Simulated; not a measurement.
**How HgTe (Coloradoite) absorbs and reflects light**

What colour and refractive index does HgTe (Coloradoite) have at this level of theory? The cell comes from an older database entry, whose edges can differ from later determinations, mostly by under a per cent.

Method: DFT, PBE, plane-wave PAW, default files, scalar-relativistic, independent-particle optical response without local fields.

The database entry behind the starting cell differs from later determinations by our own check (about 0.5 % short), so it need not match the best structure at ambient conditions.

## Step 1: The starting structure

It takes space group F-43m (No. 216, cubic). Conventional cell: a = 6.429 Å, b = 6.429 Å, c = 6.429 Å, α = 90.00°, β = 90.00°, γ = 90.00°. Nearest to Hg lie 4 Te at 2.78 Å. Te has 4 Hg at 2.78 Å nearest. Farther neighbours and most contacts between anions are not listed.

## Step 2: Ground state and bands

First the ground state: is it a metal or has it a gap?

This step: DFT, PBE, plane-wave PAW, default files, scalar-relativistic, ground state.

input.yaml reads:

```yaml
crystal:
  lattice:
    - [0.0, 3.2145, 3.2145]
    - [3.2145, 0.0, 3.2145]
    - [3.2145, 3.2145, 0.0]
  atoms:
    - { symbol: Hg, position: [0.0, 0.0, 0.0] }
    - { symbol: Te, position: [0.75, 0.75, 0.75] }
kpoints:
  mp_grid: { grid: [6, 6, 6] }
  band_path:
    path:
      - [[0.0, 0.0, 0.0], [0.5, 0.0, 0.5], [0.5, 0.25, 0.75], [0.375, 0.375, 0.75], [0.0, 0.0, 0.0], [0.5, 0.5, 0.5], [0.625, 0.25, 0.625], [0.5, 0.25, 0.75], [0.5, 0.5, 0.5], [0.375, 0.375, 0.75]]
      - [[0.625, 0.25, 0.625], [0.5, 0.0, 0.5]]
    npoints: 6
scf:
  occupations: { method: fermi_dirac, width: 0.05 }
  n_extra_bands: 6
hamiltonian:
  xc: pbe
  pseudopotentials: { kind: paw }
output:
  forces: true
  stress: true
  populations: true
  write_bands: true
  write_density: true
  write_potential: true
  elf: true
  volumetric_format: npy
```

Launch:

```console
> dft run input.yaml --threads 4 --pin off --max-ram 8192MiB --backend cpu --events-out ev --progress --plain --runs-dir out
```

Numbers of over 12 decimals in the logs are rounded to 6 here.

Log:

```text
scf.n_extra_bands = 6 over 18 filled bands (N_el = 36.0): the run solves 24 bands
Engine: dft, x86_64-unknown-linux-gnu
Pseudopotentials: kind: paw
Pseudopotential: Hg, paw, valence charge 20, recommended cutoff 420 eV (normal), Hg.paw
Pseudopotential: Te, paw, valence charge 16, recommended cutoff 420 eV (normal), Te.paw
Functional definition: PBE
  parameter kappa = 0.804
  parameter beta = 0.066725
  exchange = pbe_x(kappa = kappa, mu = beta*pi^2/3)
  correlation = pbe_c(beta = beta)
Crystal: 2 atoms, lattice volume = 66.431 Å³
Basis set: ecut = 420 eV, 1291 PW (Γ), exchange–correlation on 64×64×64 points (8 copies of the dense FFT grid, shifted against one another)
Bands: 24, of which v1, the nominal top of the filled ones, is band 18 counted from 1 (17 counted from 0)
Symmetry: 24 space group operations
Space group: F-43m (ITA 216), of the structure as read, at distance tolerance 4.1e-5 Å
k-points: 16 of 216 (time reversal used)
Non-local potential: Hg, projectors of the file, l = 0: 3, l = 1: 2, l = 2: 2, l = 3: 1
Non-local potential: Te, projectors of the file, l = 0: 2, l = 1: 2, l = 2: 2, l = 3: 2
PAW form: soft (Blöchl's): semilocal exchange-correlation on the pseudo side does not see the compensation charge
PAW one-centre angular grid: Hg, 590 points (default); XC on 64 Gauss nodes
PAW one-centre angular grid: Te, 590 points (default); XC on 64 Gauss nodes
Initial density: superposition of atomic densities (neutral atoms: chi_scale 0, normalization atom), corrected by the library's trained network
Initial wavefunctions: pseudopotential atomic-orbital guess
Functional: x = pbe(κ = 0.804, μ = 0.219515), c = pbe(β = 0.066725)
SCF iter   1: F=—  HF=-20793.646659 eV  |F-HF|=—  |Δ(HF+E_count)|=         —  Δρ=1.03e-3  dr2=1.45e-3  ethr=1.77e-3  ⟨swp⟩=6.1  Hψ=1850  notcnv=0  defer=2
preconditioner: auto → none  [insulator: Δε(μ)=0.699 eV  Ē_g=12.157 eV  σ=0.050 eV  W_gap=0.67  n_scr=14 (ndim 8)  ℏωp=19.3 eV  f_vac=0.179  D(μ)=0.13/eV (n_scr^D=0)  ε∞_Penn≈3.5]
SCF iter   2: F=—  HF=-20793.646480 eV  |F-HF|=—  |Δ(HF+E_count)|=   1.79e-4  Δρ=4.85e-4  dr2=1.75e-4  ethr=4.03e-6  ⟨swp⟩=3.4  Hψ=886  notcnv=0  defer=9
SCF iter   3: F=—  HF=-20793.646562 eV  |F-HF|=—  |Δ(HF+E_count)|=   8.26e-5  Δρ=2.14e-4  dr2=2.78e-5  ethr=4.86e-7  ⟨swp⟩=2.1  Hψ=510  notcnv=0  defer=9
SCF iter   4: F=—  HF=-20793.646607 eV  |F-HF|=—  |Δ(HF+E_count)|=   4.47e-5  Δρ=7.93e-5  dr2=4.20e-6  ethr=7.73e-8  ⟨swp⟩=2.0  Hψ=496  notcnv=0  defer=9
SCF iter   5: F=—  HF=-20793.646621 eV  |F-HF|=—  |Δ(HF+E_count)|=   1.38e-5  Δρ=1.72e-5  dr2=1.67e-7  ethr=1.17e-8  ⟨swp⟩=2.0  Hψ=507  notcnv=0  defer=9
SCF iter   6: F=-20793.646621 eV  HF=-20793.646621 eV  |F-HF|=2.25e-8  |Δ(HF+E_count)|=   8.98e-7  Δρ=2.71e-6  dr2=5.88e-9  ethr=2.78e-10  ⟨swp⟩=14.0  Hψ=2940  notcnv=0
SCF 1 converged in 6 iterations: F = -20793.646621 eV  dr2 = 5.88e-9
  greatest PAW one-centre occupation: 1.000 electrons in one spin orbital (limit 2), on the Hg atom at site 0 (counted from 0), in its partial waves of l = 0
NSCF: frozen V_eff on 62 k-points
SCF converged after 6 iterations
Free energy (F): -20793.646621 eV
Harris-Foulkes:  -20793.646621 eV  (|F-HF|=2.25e-8)
Internal energy: -20793.645672 eV  (E = F + TS)
E sigma→0 (E₀):  -20793.646147 eV
Entropy (-TS):   -0.000949 eV (-0.475 meV/atom)
Fermi energy:    9.044151 eV
--- Per-component energies (eV) ---
  E_band       = -763.951746
  E_kinetic    = 785.097217
  E_local      = -4768.586634  (includes V_loc(G=0)·N_el)
  E_nonlocal   = -237.964821
  E_hartree    = 2322.625494
  E_xc         = -345.116630
  E_vxc        = -367.010383  (∫ρ·V_xc dr)
  E_paw        = -14606.643440  (= ΣΔE_a)
  E_vpaw       = -820.741980  (= ΣTr[D̂ρ^β])
  E_aug_tail   = 0.000753  (compensation charges beyond the density's cutoff)
  E_ewald      = -3943.057611
  E_smearing   = -0.000949  (= −TS)
  E_closure    = 0.000000  (closes the sum)
  Σ components = -20793.646621   (vs F -20793.646621, Δ=0.00e0)
--- Forces (eV/Å), atoms counted from 1 ---
  atom   1  Hg    -0.00000000    -0.00000000     0.00000000
  atom   2  Te     0.00000000    -0.00000000     0.00000000
  max |Σ_I F_I| component: 1.20e-16 eV/Å
--- Stress (GPa, compression-positive) ---
        4.600216      -0.000000      -0.000000
        0.000000       4.600216       0.000000
       -0.000000       0.000000       4.600216
  P = ⅓ Tr σ = 4.6002 GPa (46.002 kbar)
--- Band table (eV; the first three rows and the last of 16) ---
  k-point 0: bands = [... 14 lower, 2.1072, 8.3270, 9.0080, 9.0080, 9.0080, 13.2228, 13.2228, 13.2228, ... 2 higher]
  k-point 1: bands = [... 14 lower, 2.1041, 6.6433, 8.7080, 8.7080, 9.8329, 13.2900, 13.6061, 13.6061, ... 2 higher]
  k-point 2: bands = [... 14 lower, 2.1138, 4.6266, 8.2085, 8.2085, 9.8212, 14.0128, 14.0128, 14.8721, ... 2 higher]
  k-point 15: bands = [... 14 lower, 2.7144, 3.4175, 6.3562, 6.4508, 11.7844, 12.6646, 15.4951, 15.6857, ... 2 higher]
--- Löwdin populations: 2 sites ---
  site symbol       q [e]
     0     Hg     19.0141
     1     Te     16.7374
  spilling = 0.006905 (of n_electrons = 36.000000)
```

Elapsed: 7 s, on 4 threads of Intel Xeon Platinum 8488C (Sapphire Rapids), shared host; peak memory 0.52 GiB.

Reading the cycles: dr2 is the Hartree energy of the density residual (eV), the measure of convergence; HF is the Harris–Foulkes estimate of the energy, which meets the free energy F at convergence.

This step gave:

| Property | Result |
| --- | --- |
| free energy | -20793.6466 eV |
| Fermi energy | 9.044 eV |
| electrons | 36 |
| symmetry operations | 24 |
| pressure | 4.600 GPa |
| volume | 66.43 Å³ |
| gap on the path | 0 eV |

There are states at the Fermi level within the smearing, so the occupations stay smeared and the carriers get a Drude term. The cell is left with a pressure of 4.6 GPa, as it stands unrelaxed at this level.

The electronic bands at the labelled points (eV, zero at the Fermi level; # counts the bands kept):

| point | #6 | #7 | #8 | #9 | #10 | #11 | #12 | #13 |
| --- | --- | --- | --- | --- | --- | --- | --- | --- |
| Γ | -6.94 | -0.72 | -0.04 | -0.04 | -0.04 | 4.18 | 4.18 | 4.18 |
| halfway | -6.91 | -3.44 | -1.40 | -1.40 | 1.95 | 2.92 | 6.18 | 6.18 |
| X | -6.46 | -5.55 | -2.38 | -2.38 | 1.87 | 2.42 | 8.22 | 8.91 |
| halfway | -6.37 | -5.60 | -2.59 | -2.53 | 2.42 | 3.13 | 7.12 | 7.22 |
| W | -6.29 | -5.65 | -2.78 | -2.66 | 3.13 | 4.58 | 5.26 | 6.13 |
| halfway | -6.34 | -5.61 | -2.95 | -2.28 | 2.69 | 4.11 | 6.11 | 6.59 |
| K | -6.37 | -5.59 | -3.03 | -1.98 | 2.21 | 3.98 | 7.01 | 7.18 |
| halfway | -6.91 | -3.81 | -1.87 | -0.63 | 1.73 | 4.50 | 4.97 | 5.16 |
| Γ | -6.94 | -0.72 | -0.04 | -0.04 | -0.04 | 4.18 | 4.18 | 4.18 |
| halfway | -6.94 | -3.44 | -0.60 | -0.60 | 0.85 | 4.83 | 4.83 | 4.89 |
| L | -6.62 | -5.63 | -1.05 | -1.05 | 0.68 | 5.00 | 5.00 | 6.80 |
| halfway | -6.56 | -5.50 | -2.38 | -1.43 | 1.93 | 4.43 | 5.78 | 6.65 |
| U | -6.37 | -5.59 | -3.03 | -1.98 | 2.21 | 3.98 | 7.01 | 7.18 |
| halfway | -6.34 | -5.61 | -2.95 | -2.28 | 2.69 | 4.11 | 6.11 | 6.59 |
| W | -6.29 | -5.65 | -2.78 | -2.66 | 3.13 | 4.58 | 5.26 | 6.13 |
| halfway | -6.54 | -5.48 | -2.54 | -1.62 | 2.25 | 4.37 | 5.58 | 7.08 |
| L | -6.62 | -5.63 | -1.05 | -1.05 | 0.68 | 5.00 | 5.00 | 6.80 |
| halfway | -6.56 | -5.50 | -2.38 | -1.43 | 1.93 | 4.43 | 5.78 | 6.65 |
| K | -6.37 | -5.59 | -3.03 | -1.98 | 2.21 | 3.98 | 7.01 | 7.18 |
| jump to U | -6.37 | -5.59 | -3.03 | -1.98 | 2.21 | 3.98 | 7.01 | 7.18 |
| halfway | -6.41 | -5.58 | -2.65 | -2.27 | 2.05 | 2.87 | 7.59 | 8.21 |
| X | -6.46 | -5.55 | -2.38 | -2.38 | 1.87 | 2.42 | 8.22 | 8.91 |

Valence density in the ac plane of a cell with a along [110], b along [-110] and c along [001] of the cube at fractional y = 0.000, with atoms of Hg and Te within 0.2 Å of it. It is the smooth field of the valence electrons, not physical close to the nuclei.

Ten steps, logarithmic in the rise over the least value, from '_' (0 e/Å³) to '@' (16 e/Å³), each cell a mean:
```
@@%%++::..______..::++%%@@@@##--..________..--##@@
##**--..__________..--**##**==::..________..::++##
----..______________..------::..____________..::--
....__________________........________________....
__________________________________________________
__________________________________________________
__________________________________________________
__________________________________________________
__________......__________________........________
______....::::::....____________..::::::::..______
______..--==++==--..__________..::--++++--::..____
____..::==##%%##==::..________..--**%%%%**--..____
__....--++%%@@%%++::....____..::==##@@@@##==::..__
::::::--==##%%##==::::::::::::::--**%%%%**--::::::
++==--::--==++==--::--==++++--::--==++++--::::--++
%%##==::::::::::::::==##%%%%**--::::::::::::--**%%
@@%%++::..........::++%%@@@@##==::........::==##@@
```

Electrostatic potential energy in the ac plane of a cell with a along [110], b along [-110] and c along [001] of the cube at fractional y = 0.000, with atoms of Hg and Te within 0.2 Å of it. With pseudopotentials it is smooth inside the atoms' cores, unlike the true potential.

Values in eV, 9 rows by 16 columns, each cell a mean:
```
-33 -13   9  12  13  11  -3 -31 -33 -13   9  12  13  11  -3 -31
  2   9  12  13  13  12  10   4   2   9  12  13  13  12  10   4
 12  13  13  13  13  13  13  12  12  13  13  13  13  13  13  12
 13  13  13  13  13  13  13  13  13  13  13  13  13  13  13  13
 13  13  12  10  10  11  13  13  13  13  12  10  10  11  13  13
 13  11   3  -3  -1   0  10  13  13  11   3  -3  -1   0  10  13
 11   9  -5  23  29  -3   7  11  11   9  -5  23  29  -3   7  11
 -7   4  -1   2   6  -4   5  -4  -7   4  -1   2   6  -4   5  -4
-35 -18   7   7   6   8  -8 -34 -35 -18   7   7   6   8  -8 -34
```

## Step 3: Spectrum

The spectrum is a sum over vertical transitions between filled and empty bands at the fixed density, so many empty bands are needed.

This step: DFT, PBE, plane-wave PAW, default files, scalar-relativistic, independent-particle optical response without local fields.

input.yaml, the sections that differ from step 2:

```yaml
kpoints:
  mp_grid: { grid: [8, 8, 8] }
scf:
  occupations: { method: fermi_dirac, width: 0.05 }
output:
  optics:
    e_range: [0, 20]
    de: 0.05
    sigma: 0.1
    drude_damping: 0.05
    nscf_kmesh: { grid: [10, 10, 10] }
    bands: { spectra_wanted_up_to: 20 }
# crystal, hamiltonian: as in step 2
```

Log:

```text
[...]
Crystal: 2 atoms, lattice volume = 66.431 Å³
Basis set: ecut = 420 eV, 1291 PW (Γ)
Bands: 22, of which v1, the nominal top of the filled ones, is band 18 counted from 1 (17 counted from 0)
Symmetry: 24 space group operations
[...]
k-points: 29 of 512 (time reversal used)
[...]
SCF iter   1: F=—  HF=-20793.656969 eV  |F-HF|=—  |Δ(HF+E_count)|=         —  Δρ=1.17e-3  dr2=1.91e-3  ethr=1.77e-3  ⟨swp⟩=6.2  Hψ=3045  notcnv=0
[...]
SCF iter   8: F=-20793.656907 eV  HF=-20793.656907 eV  |F-HF|=1.09e-11  |Δ(HF+E_count)|=  5.49e-10  Δρ=7.91e-8  dr2=2.45e-12  ethr=1.00e-12  ⟨swp⟩=4.0  Hψ=1737  notcnv=0
SCF 1 converged in 8 iterations: F = -20793.656907 eV  dr2 = 2.45e-12
[...]
NSCF: frozen V_eff on 47 k-points
output.optics: what the bands over the 53 summed would add to eps1, eps2 and the energy-loss function is held between a lower and an upper bound (6 Lanczos steps). eps1, eps2 and their loss function (loss_summed_bands) are given on every row as the summed bands alone make them. Along an axis, on a row where the two bounds hold the loss function to about 1 % of the greater of itself and 0.5 % of |1/eps|, its cell (loss_completed) is given, with the completed eps1 and eps2 that it is formed of (a cell that is left empty reads nan in the table and null in the record). The two bounds hold it so along every axis on all 400 rows up to 20.000 eV. [rest of the remark cut]
SCF converged after 8 iterations
Free energy (F): -20793.656907 eV
[...]
Internal energy: -20793.656353 eV  (E = F + TS)
E sigma→0 (E₀):  -20793.656630 eV
Entropy (-TS):   -0.000554 eV (-0.277 meV/atom)
Fermi energy:    9.053209 eV
[...]
--- Band table (eV; the first three rows and the last of 29) ---
  k-point 0: bands = [... 14 lower, 2.1073, 8.3248, 9.0039, 9.0039, 9.0039, 13.2215, 13.2215, 13.2215]
  k-point 1: bands = [... 14 lower, 2.1050, 7.1589, 8.8227, 8.8227, 9.6904, 13.1509, 13.4595, 13.4595]
  k-point 2: bands = [... 14 lower, 2.1060, 5.5980, 8.4420, 8.4420, 9.8903, 13.8705, 13.8705, 13.9288]
  k-point 28: bands = [... 14 lower, 2.7564, 3.3897, 6.2577, 6.3850, 12.1678, 13.6265, 14.3054, 15.1696]
```

Elapsed: 32 s, on 4 threads; peak memory 1.3 GiB; 2.1 min of CPU time.

This step gave:

| Property | Result |
| --- | --- |
| main peak of the optical conductivity above 1 eV, first axis | 4.251 eV |
| centre of weight of the strongest loss peak in the window | 13.66 eV |
| Drude plasma energy, first axis | 0.3249 eV |
| bands summed | 53 |
| spectra valid up to | 31.06 eV |
| program's estimate of the k-sum error in Im epsilon | 0.06 % |
| electrons in the f-sum | 24.63 |

The Im ε, any direction has structure finer than the step of the table below, so its rows give means over 0.5 eV, whole bins alone (the curve runs from 0.3 to 20 eV). Peaks (eV: height): 1.80: 15.3, 4.25: 15.2, 5.85: 10.7.

The Im ε, any direction by photon energy; means over each step:

| photon energy (eV) | Im ε, any direction |
| --- | --- |
| 1.0 | 5.80 |
| 1.5 | 9.95 |
| 2.0 | 13.2 |
| 2.5 | 9.30 |
| 3.0 | 7.62 |
| 3.5 | 7.56 |
| 4.0 | 11.5 |
| 4.5 | 10.6 |
| 5.0 | 7.53 |
| 5.5 | 7.03 |
| 6.0 | 8.56 |
| 6.5 | 5.21 |
| 7.0 | 3.78 |
| 7.5 | 2.75 |
| 8.0 | 2.08 |
| 8.5 | 2.18 |
| 9.0 | 2.26 |
| 9.5 | 2.19 |
| 10.0 | 1.43 |
| 10.5 | 0.998 |
| 11.0 | 1.02 |
| 11.5 | 1.09 |
| 12.0 | 0.998 |
| 12.5 | 1.00 |
| 13.0 | 0.801 |
| 13.5 | 0.810 |
| 14.0 | 0.703 |
| 14.5 | 0.519 |
| 15.0 | 0.584 |
| 15.5 | 0.596 |
| 16.0 | 0.498 |
| 16.5 | 0.547 |
| 17.0 | 0.695 |
| 17.5 | 0.774 |
| 18.0 | 0.711 |
| 18.5 | 0.634 |
| 19.0 | 0.538 |
| 19.5 | 0.540 |

Re ε, any direction against photon energy:

| photon energy (eV) | Re ε, any direction |
| --- | --- |
| 0.5 | 15.6 |
| 1.0 | 15.1 |
| 1.5 | 16.0 |
| 2.0 | 7.06 |
| 2.5 | 4.97 |
| 3.0 | 5.16 |
| 3.5 | 6.10 |
| 4.0 | 8.21 |
| 4.5 | -1.52 |
| 5.0 | -0.485 |
| 5.5 | 1.22 |
| 6.0 | -2.89 |
| 6.5 | -3.01 |
| 7.0 | -2.41 |
| 7.5 | -2.27 |
| 8.0 | -0.936 |
| 8.5 | -0.780 |
| 9.0 | -0.589 |
| 9.5 | -1.08 |
| 10.0 | -1.06 |
| 10.5 | -0.491 |
| 11.0 | -0.220 |
| 11.5 | -0.129 |
| 12.0 | 0.0613 |
| 12.5 | 0.0151 |
| 13.0 | 0.0542 |
| 13.5 | 0.244 |
| 14.0 | 0.134 |
| 14.5 | 0.318 |
| 15.0 | 0.507 |
| 15.5 | 0.444 |
| 16.0 | 0.564 |
| 16.5 | 0.745 |
| 17.0 | 0.753 |
| 17.5 | 0.666 |
| 18.0 | 0.559 |
| 18.5 | 0.541 |
| 19.0 | 0.592 |
| 19.5 | 0.638 |
| 20.0 | 0.623 |

(Continued in part 2 of 2.)

[Logs are printed without paths, hosts, clocks, repeated set-up lines and the standing remarks that a program may print on its own settings, such as how far it seeks lower states.]

[Hosts, paths, dates, database ids (printed as entryN), source tags and the programs' standing remarks are cut or masked in the printed files.]
